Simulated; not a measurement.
# Charge state 0 of Co_B in BP (F-43m), part 2 of 2

One charge state (0) of a substitutional impurity in BP (F-43m), run in a cell of 54 host atoms with 1 B taken out and 1 Co put in.

Plane-wave PAW DFT, r2SCAN; relaxation and single points of a defect supercell.

So far: Set-up; Relaxing the atoms, r2SCAN.

### 2. Relaxing the atoms, r2SCAN (continued)

Level of this step: plane-wave PAW DFT, r2SCAN; relaxation of all atoms of a defect supercell; PAW set soft_1.

Step by step:

| step | energy less that of the first step (eV) | largest force component (eV/Å) |
| --- | --- | --- |
| 1 | 0.0000 | 3.9532 |
| 2 | -1.9268 | 1.2799 |
| 3 | -2.3247 | 0.0766 |
| 4 | -2.3262 | 0.1550 |
| 5 | -2.3312 | 0.0786 |
| 6 | -2.3329 | 0.0308 |
| 7 | -2.3331 | 0.0069 |
| 8 | -2.3331 | 0.0024 |
| 9 | -2.3332 | 0.0021 |
| 10 | -2.3332 | 0.0024 |
| 11 | -2.3332 | 0.0018 |

The atoms that moved most (Å, from the sites as typed, ahead of the random displacement, the mean shift of all atoms taken out):

```csv
atom,dx,dy,dz,length
P22,-0.096,-0.096,-0.088,0.162
P40,-0.082,0.094,0.080,0.148
P28,0.094,-0.082,0.080,0.148
P24,0.086,0.086,-0.076,0.143
B45,-0.024,-0.024,-0.008,0.034
B35,0.023,-0.020,0.007,0.032
B5,-0.020,0.023,0.007,0.032
B41,-0.020,-0.001,-0.020,0.028
```

The largest force component ends at 0.0018 eV/Å, within the tolerance of 0.02 eV/Å. The energy fell by 2.33 eV, counted from the randomly displaced start.

Neighbours of Co47 at the end:

| atom | distance (Å) |
| --- | --- |
| P22 | 2.105 |
| P40 | 2.116 |
| P28 | 2.116 |
| P24 | 2.121 |
| B45 | 3.219 |
| B29 | 3.220 |
| B41 | 3.220 |
| B51 | 3.223 |
| B9 | 3.223 |
| B37 | 3.238 |
| B25 | 3.238 |
| B5 | 3.239 |
| B35 | 3.239 |
| B11 | 3.249 |
| B53 | 3.249 |
| B43 | 3.256 |

### 3. Single point

This run also reports how far each state near the gap is spread, and the spin density at the nuclei.

The input, q0_M4.point/input.yaml:

```yaml
crystal:
  checkpoint: "../q0_M4.relax.run"
  host: checkpoint
basis:
  ecutwfc: 500
  xc_grid: 2
hamiltonian:
  xc: r2scan
  pseudopotentials: { kind: paw, paw: { folder: soft_1 } }
kpoints:
  mp_grid: { grid: [2, 2, 2], shift: [0.5, 0.5, 0.5] }
magnetization:
  spin_polarized: true
  initial_magnetization: 4
  spin_locking: { lock_magnetization: hard }
scf:
  occupations: { method: fixed }
  max_iter: 80
output:
  forces: true
  eigenvalues: true
  charged_corrections:
    epsilon: 9.31
    static_epsilon: 9.42
    defect_position: [0.666667, 0.333333, 0.666667]
  eigenstates: { localisation: true }
  populations: true
  efg: {}
  band_densities: [{ bands: [v1, v1] }, { bands: [c1, c1] }]
  write_density: true
  write_potential: true
  volumetric_format: npy
checkpoint:
  read: "../q0_M4.relax.run"
  write: "../q0_M4.point.run"
  compress: false
  write_wavefunctions: false
  write_every: 100000
```

Launch:

```bash
$ dft run input.yaml --threads 4 --pin off --max-ram 7536MiB --backend cpu --events-out ev --progress --plain --runs-dir out
```

Numbers of over 12 decimals in the logs are rounded to 6 here.

Output:

```text
[...]
crystal.checkpoint: the structure is that of <dir>, a `relax` run, at its step 11: its result, under r2scan at a charge of 0 e; 54 atoms read, 1 with a starting moment; crystal.structure_sha256 for this input is
[...]
Crystal: 54 atoms, lattice volume = 630.129 Å³
Basis set: ecut = 500 eV, 16049 PW (Γ), exchange–correlation on 144×144×144 points (8 copies of the dense FFT grid, shifted against one another)
Bands: 171, of which v1, the nominal top of the filled ones, is band 115 counted from 1 (114 counted from 0)
Symmetry: 1 space group operations
[...]
k-points: 4 of 8 (time reversal used)
[...]
Stability of the state it starts from, as read at its close in the collinear treatment: not read, because the mixer in use, unlike msr1, does not test its closes by its own steps (another_mixer); its run was given moments
Starting moments: Σ|m| = 4 μB on 1 of 54 sites; this step starts from the density that it was given
[...]
SCF iter   1: F=—  HF=-29721.703383 eV  |F-HF|=—  |Δ(HF+E_count)|=         —  Δρ=2.85e-6 (↑1.55e-6 ↓2.85e-6)  dr2=4.66e-8  dr2_τ=2.07e-10  dr2_m=4.32e-9  M=4.000 μB ∫|m|=4.039 μB  β_m=1.20  ethr=7.25e-11  ⟨swp⟩=3.5  Hψ=3249  notcnv=0
[...]
SCF iter   2: F=-29721.703383 eV  HF=-29721.703383 eV  |F-HF|=4.93e-9  |Δ(HF+E_count)|=   3.74e-8  Δρ=3.51e-6 (↑1.36e-6 ↓3.51e-6)  dr2=8.18e-8  dr2_τ=2.58e-10  dr2_m=1.15e-8  M=4.000 μB ∫|m|=4.039 μB  ethr=2.03e-11  ⟨swp⟩=9.5  Hψ=6906  notcnv=0
SCF 1 converged in 2 iterations: F = -29721.703383 eV  dr2 = 8.18e-8
[...]
this state was not tested for a lower state beside it, because the mixer in use, unlike msr1, does not test its closes by its own steps (another_mixer; see scf.mixing.algorithm and scf.lower_state_search)
SCF converged after 2 iterations
Magnetization: 4.0000 μB (117.0000 up, 113.0000 down)
Absolute magnetization: 4.0404 μB (∫|ρ↑−ρ↓|, with the PAW one-centre terms)
[...]
Per-site moments (μB) at R_I (Å): [(0.0057265, 0.808984), (0.024157, 0.800829), (0.00501447, 0.808804), [... 51 left out ...]
Free energy (F): -29721.703383 eV
[...]
Internal energy: -29721.703383 eV  (E = F + TS)
E sigma→0 (E₀):  -29721.703383 eV
Fermi energy:    9.575935 (↑ 10.140287, ↓ 8.947869) eV
[...]
--- Forces (eV/Å), atoms counted from 1 ---
  atom   1  B      0.00089596    -0.00063726     0.00010928
  atom   2  P     -0.00024553    -0.00021140    -0.00064952
  [... 6 atoms left out ...]
  atom   9  B      0.00077321    -0.00006650     0.00010205
  [... 12 atoms left out ...]
  atom  22  P     -0.00114649    -0.00047209    -0.00099489
  [... 1 atom left out ...]
  atom  24  P      0.00051065     0.00149091    -0.00183563
  [... 3 atoms left out ...]
  atom  28  P      0.00014984    -0.00080813     0.00118854
  atom  29  B     -0.00003997    -0.00060870     0.00032748
  [... 10 atoms left out ...]
  atom  40  P     -0.00154893    -0.00016595     0.00080860
  atom  41  B      0.00063972    -0.00038921     0.00070060
  [... 3 atoms left out ...]
  atom  45  B      0.00035011    -0.00045854     0.00005193
  [... 1 atom left out ...]
  atom  47  Co     0.00050714    -0.00067360    -0.00008165
  [... 3 atoms left out ...]
  atom  51  B      0.00039856    -0.00015718     0.00020130
  [... 3 atoms left out ...]
  max |Σ_I F_I| component: 4.37e-3 eV/Å
--- PAW observables at the nuclei: V_zz in 10²¹ V/m², potentials from the cell's mean, atoms counted from 1 ---
  [... 16 lines on atoms farther from the defect left out ...]
  atom   9  B  V_zz =    -0.047364   η = 0.9676   by run symmetry: allowed
            electrostatic potential = -326.064795 V   contact ρ = 485.142700 e/Å³   contact ρ_s (e/Å³): all electrons +0.064274, valence +0.089146
  [... 24 lines on atoms farther from the defect left out ...]
  atom  22  P  V_zz =    -4.560717   η = 0.1398   by run symmetry: allowed
[...]
atom  24  P  V_zz =    -4.609273   η = 0.1238   by run symmetry: allowed
[...]
atom  28  P  V_zz =    -4.712013   η = 0.1206   by run symmetry: allowed
[...]
atom  29  B  V_zz =    +0.064318   η = 0.9224   by run symmetry: allowed
[...]
atom  40  P  V_zz =    -4.710233   η = 0.1198   by run symmetry: allowed
[...]
atom  41  B  V_zz =    +0.064370   η = 0.9462   by run symmetry: allowed
[...]
atom  45  B  V_zz =    -0.165992   η = 0.9662   by run symmetry: allowed
[...]
atom  47  Co V_zz =    -8.215314   η = 0.0462   by run symmetry: allowed
[...]
atom  51  B  V_zz =    -0.047864   η = 0.9260   by run symmetry: allowed
[...]
--- Band table (eV; the first three rows and the last of 8) ---
[...]
[... further k-points left out ...]
--- Löwdin populations: 54 sites ---
  site symbol       q [e]    m [muB]
     0      B      3.6312     0.0094
     1      P      4.2751     0.0442
  [... 6 atoms left out ...]
     8      B      3.6384     0.0444
  [... 12 atoms left out ...]
    21      P      4.6173     0.2494
  [... 1 atom left out ...]
    23      P      4.6236     0.2555
  [... 3 atoms left out ...]
    27      P      4.6249     0.2484
    28      B      3.6433     0.0387
  [... 10 atoms left out ...]
    39      P      4.6248     0.2484
    40      B      3.6434     0.0385
  [... 3 atoms left out ...]
    44      B      3.6498     0.0261
  [... 1 atom left out ...]
    46     Co     16.2539     1.9276
  [... 3 atoms left out ...]
    50      B      3.6383     0.0446
  [... 3 atoms left out ...]
  spilling = 0.008745 (of n_electrons = 230.000000)
--- Band densities, each state counted as filled ---
  window                                       electrons  max residual (eV)  cut levels
  bands: [v1, v1]                    1.000000 + 1.000000             2.7e-4           0
  bands: [c1, c1]                    1.000000 + 1.000000             2.9e-4           0
```

It took 68 s on 4 threads of Arm Neoverse V1, shared host; peak memory 3.1 GiB.

From eigenstates.tsv, first k-point; energies on the run's zero. The participation number counts the atoms that a state is spread over, of 54; bands count from 0.

```csv
spin,band,energy (eV),occupation,participation,largest share on,share
down,107,8.105,1.00,25.2,Co47,0.16
down,108,8.227,1.00,37.5,Co47,0.10
down,109,8.308,1.00,42.7,Co47,0.08
down,110,8.500,1.00,2.9,Co47,0.58
down,111,8.874,1.00,1.9,Co47,0.71
down,112,8.948,1.00,44.6,Co47,0.06
down,113,9.030,0.00,42.9,Co47,0.07
down,114,10.611,0.00,5.4,Co47,0.40
down,115,11.108,0.00,6.6,Co47,0.34
down,116,11.229,0.00,6.5,Co47,0.36
down,117,11.375,0.00,50.0,Co47,0.05
up,111,8.151,1.00,43.9,P48,0.04
up,112,8.784,1.00,42.4,Co47,0.05
up,113,8.798,1.00,42.0,Co47,0.05
up,114,9.497,1.00,8.8,Co47,0.25
up,115,10.112,1.00,10.9,Co47,0.21
up,116,10.140,1.00,10.8,Co47,0.21
up,117,11.309,0.00,51.9,P18,0.03
up,118,11.318,0.00,51.5,P14,0.03
up,119,11.328,0.00,51.0,P2,0.03
up,120,11.590,0.00,47.2,P30,0.03
up,121,11.601,0.00,47.1,B23,0.03
```

Under r2SCAN at the first k-point of a 2×2×2 shifted mesh, the highest filled state is spin up, spread over 11 of 54 atoms, and the lowest empty one, 1.11 eV below it, is spin down, spread over 43 of 54 atoms.

Valence electrons by atom (Löwdin), nearest atoms first, with the excess over far atoms of the same element, which can also hold differences between inequivalent host sites (the log counts sites from 0):

```
atom  distance from the centre (Å)  electrons  excess
Co47                          0.02     16.254       -
 P40                          2.11      4.625   0.338
 P28                          2.11      4.625   0.338
 P24                          2.11      4.624   0.337
 P22                          2.12      4.617   0.331
  B9                          3.22      3.638   0.007
 B51                          3.22      3.638   0.007
 B29                          3.23      3.643   0.012
```

The largest moments in the atoms' spheres: Co47 1.82, P24 0.07, P40 0.07, P28 0.07, P22 0.07, B51 0.03 μB.

Isotropic hyperfine couplings from the contact spin densities (Fermi contact term with core polarisation, no dipolar part), the largest:

```
atom  isotope  distance from the centre (Å)  contact spin density (e/Å³)  A (MHz)
 P24      31P                          2.11                        0.580     38.9
 P28      31P                          2.11                        0.517     34.7
 P40      31P                          2.11                        0.516     34.6
 P22      31P                          2.12                        0.475     31.9
  P4      31P                          4.94                        0.442     29.7
 P34      31P                          4.94                        0.442     29.6
 P20      31P                          4.94                        0.424     28.4
 P32      31P                          4.94                        0.416     27.9
  P2      31P                          4.94                        0.416     27.9
 P16      31P                          4.94                        0.395     26.5
```

Spin density in the ac plane at fractional y = 0.333, through the centre, with atoms of B and Co within 0.45 Å of it.

Ten even steps from '_' (0.0 e/Å³) to '@' (4.1 e/Å³), each cell a mean:
```
______________________________________________________
______________________________________________________
______________________________________________________
______________________________________________________
______________________________________________________
______________________________________________________
________________________________..--::________________
________________________________..%%@@::______________
__________________________________--##==______________
____________________________________....______________
______________________________________________________
______________________________________________________
______________________________________________________
______________________________________________________
______________________________________________________
______________________________________________________
______________________________________________________
______________________________________________________
______________________________________________________
______________________________________________________
______________________________________________________
______________________________________________________
______________________________________________________
______________________________________________________
```
Columns run along a (9.6 Å), rows up along c (9.6 Å). Atoms in or near the plane, at fractional coordinates: B at (0.00, 0.00), B at (0.00, 0.33), B at (0.00, 0.67), B at (0.33, 0.00), B at (0.33, 0.33), B at (0.33, 0.67), B at (0.67, 0.00), B at (0.67, 0.33), Co at (0.67, 0.67).

Electrostatic potential energy in the ac plane at fractional y = 0.333, through the centre, with atoms of B and Co within 0.45 Å of it. With pseudopotentials it is smooth inside the atoms' cores, unlike the true potential.

Ten even steps from '_' (-33 eV) to '@' (12 eV), each cell a mean:
```
__..**%%########::__..**%%****####--__..**%%########::
++++##%%**--==**##**++##%%**--==####**++##%%**--==**##
%%%%@@%%##--..==##%%@@@@@@##==--++%%@@@@@@%%**--..==##
@@@@@@@@%%**====##@@@@@@@@@@%%****%%@@@@@@@@%%**====##
@@@@@@@@@@@@%%##%%@@@@@@@@@@@@%%%%%%@@@@@@@@@@@@%%##%%
%%@@@@@@@@@@%%####%%@@@@@@@@@@##====##@@@@@@@@@@%%####
--##@@@@@@@@%%==..--##@@@@@@@@++____..==%%@@@@@@%%==..
__::##@@@@@@%%--____--%%@@@@@@**________++@@@@@@%%==__
__..++%%##**##**::__..**%%%%%%%%==______::%%%%%%%%##--
++++##%%**--==**##++++##%%**++**##++....--####++++**##
%%%%@@%%##--..==##%%%%%%%%**----**%%######%%%%++--==##
%%@@@@@@%%**====##@@@@@@@@%%++==**%%@@@@@@@@@@##++==**
%%@@@@@@@@@@####%%@@@@@@@@@@%%####%%@@@@@@@@@@@@%%####
%%@@@@@@@@@@%%####%%@@@@@@@@@@%%####%%@@@@@@@@@@%%####
--##@@@@@@@@%%==..--##@@@@@@@@%%==::==##@@@@@@@@%%==::
__::##@@@@@@%%==____::##@@@@@@%%==____--%%@@@@@@%%==__
__..++%%##**####--__..**%%######**::__..**%%########--
++==##%%**--==**##++++##%%**--==**##++==##%%**--==**##
%%%%%%%%##--..==##%%%%@@%%**--..==##%%%%%%%%**--::==##
@@@@@@@@%%**====##@@@@@@@@%%**====##@@@@@@@@%%**====##
@@@@@@@@@@@@####%%@@@@@@@@@@@@%%##%%@@@@@@@@@@@@%%##%%
%%@@@@@@@@@@%%####%%@@@@@@@@@@%%####%%@@@@@@@@@@%%####
--##@@@@@@@@%%--..--##@@@@@@@@%%--..--##@@@@@@@@%%==..
__::##@@@@@@%%==____::%%%%%%%%%%==____::##@@@@@@%%==__
```
Columns run along a (9.6 Å; values clipped at the 3rd and 97th percentile), rows up along c (9.6 Å). Atoms in or near the plane, at fractional coordinates: B at (0.00, 0.00), B at (0.00, 0.33), B at (0.00, 0.67), B at (0.33, 0.00), B at (0.33, 0.33), B at (0.33, 0.67), B at (0.67, 0.00), B at (0.67, 0.33), Co at (0.67, 0.67).

Valence density in the ac plane at fractional y = 0.333, through the centre, with atoms of B and Co within 0.45 Å of it. It is the smooth field of the valence electrons, not physical close to the nuclei.

Ten steps, logarithmic in the rise over the least value, from '0' (0 e/Å³) to '9' (32 e/Å³), each cell a mean:
```
222211222222211222222211222
222222222212222222212222222
111112221111112221111112221
100011221100011221100011221
100001221100001121100001122
100000122100000133200000122
210000122210000257631000122
121111122121101269973101122
222211222222111137984211122
222222222222222223553222222
111122221111122221111112221
100011221100011221100011221
100001221100001221100001122
100000122100000122100000122
210000122210000122210000122
121111122121111122121111122
222211222222211222222211222
222222222222222222222222222
111122221111112221111122221
100011221100011221100011221
100001221100001222100001121
100000122100000122100000122
210000122210000122210000122
121111121121111122121111122
```
Columns run along a (9.6 Å), rows up along c (9.6 Å). Atoms in or near the plane, at fractional coordinates: B at (0.00, 0.00), B at (0.00, 0.33), B at (0.00, 0.67), B at (0.33, 0.00), B at (0.33, 0.33), B at (0.33, 0.67), B at (0.67, 0.00), B at (0.67, 0.33), Co at (0.67, 0.67).

From the caveats of place-levels on the r2SCAN run of this state at a 2×2×2 shifted mesh, each cut to its opening words:

- charge 0 (4 μB): its alignment with the host at atomic sites is doubtful: the mean over the far sites moves by +0.0810 eV from their farther parts to their nearer, more than [...]
- charge 0 (4 μB): its moments are held at its close (magnetization.spin_locking), by a field of 0.555 eV a Bohr magneton, and its energy and levels are of the state that this [...]
- charge 0 (4 μB): flagged: stability check not made

### 4. Summary of results

- charge: 0
- total moment: 4.00 μB, locked in the input
- energy over the lowest state of this charge, uncorrected: 1.17 eV
- energy gained in the first finished relaxation of this state as set up: 2.33 eV, from the randomly displaced start
- largest displacement from the ideal sites: 0.16 Å
- neighbours of Co47: P 2.10, P 2.12, P 2.12, P 2.12, B 3.22, B 3.22, B 3.22, B 3.22, B 3.22, B 3.24, B 3.24, B 3.24, B 3.24, B 3.25 Å
- move of Co47 off its site: 0.02 Å
- highest filled state at the first k-point: spin up, spread over 11 of 54 atoms
- lowest empty state at the first k-point: 1.11 eV below it, spin down, spread over 43 of 54 atoms
- largest moment in an atom's sphere: 1.82 μB on Co47
- largest contact hyperfine coupling: 39 MHz (31P, P24)

At charge 0 the cell relaxes by 2.33 eV from its start (a figure that depends in part on that start) in its first finished relaxation; after the last one (r2SCAN) atoms stand up to 0.16 Å from the ideal sites; at the first k-point the highest filled state is spread over 11 of 54 atoms and the lowest empty one lies 1.11 eV below it. place-levels (r2SCAN) holds charge 0 at 0 μB (lowest), 2 μB (0.00 eV over the lowest) and 4 μB (1.17 eV over the lowest), and puts (+1/0) at 0.34 eV and (0/−1) at 0.98 eV above the valence top, with a gap of 1.41 eV. Another run of this charge, with another spin or start, lies 1.17 eV lower under r2SCAN at a 2×2×2 shifted mesh, so this is not the ground state. The energy fell by 2.333 eV from the randomly displaced start; against the sites as typed, P22 ends farthest off, by 0.16 Å, once the mean shift is taken out. What this leaves open: r2SCAN makes the gap too small and tends to spread out bound carriers.

[Logs are printed without paths, hosts, clocks, repeated set-up lines and the standing remarks that a program may print on its own settings, such as how far it seeks lower states.]

[Hosts, paths, dates, database ids (printed as entryN), source tags and the programs' standing remarks are cut or masked in the printed files.]

[A defect's name tells the site on which it was built; relaxed atoms can leave that site.]

[For some hosts the program warned that the k-mesh of the response run may be too coarse for force constants and the static dielectric constant; such warnings are not shown here.]
